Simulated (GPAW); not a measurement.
Entries from a set of simulations; values are calculated unless marked as measured.

```cif
data_bn
_symmetry_space_group_name_H-M 'F-43m'
_symmetry_Int_Tables_number 216
_cell_length_a 3.6150
_cell_length_b 3.6150
_cell_length_c 3.6150
_cell_angle_alpha 90.000
_cell_angle_beta 90.000
_cell_angle_gamma 90.000
_cell_volume 47.24
loop_
_atom_site_label
_atom_site_type_symbol
_atom_site_symmetry_multiplicity
_atom_site_Wyckoff_symbol
_atom_site_fract_x
_atom_site_fract_y
_atom_site_fract_z
_atom_site_occupancy
N1 N 4 c 0.25000 0.25000 0.25000 1
B1 B 4 a 0.00000 0.00000 0.00000 1
_calc_subject 'BN (Qingsongite): optical spectrum from first principles'
_calc_method 'DFT, PBE, plane-wave PAW (GPAW data sets), scalar-relativistic, RPA, optical limit (and 2 further levels or steps)'
_calc_program 'GPAW 26.7.0'
_calc_settings_of_one_run 'response mesh 17×17×17, line width 0.12 eV, local field cutoff 50 eV, cutoff 550 eV, RPA kernel'
_calc_cost '3 runs, 21 s in all on 1 thread of Arm Neoverse V2, shared host (the runs of this entry)'
_calc_notes 'Excitons and phonon-assisted transitions are missing; PBE gaps are as a rule too small, which pulls the onset down and ε∞ up.'
_calc_electronic_dielectric_constant_eps_infinity_mean_over_x_y_and_z_by_symmetry_where_fewer_were_run_rpa '4.52'
_calc_main_peak_of_im_epsilon_first_axis '12.2 eV'
```

[Machine, clock and banner lines and Python warnings are left out of the logs.]

[Logs are printed without paths, hosts, clocks, repeated set-up lines and the standing remarks that a program may print on its own settings, such as how far it seeks lower states.]

[Hosts, paths, dates, database ids (printed as entryN), source tags and the programs' standing remarks are cut or masked in the printed files.]
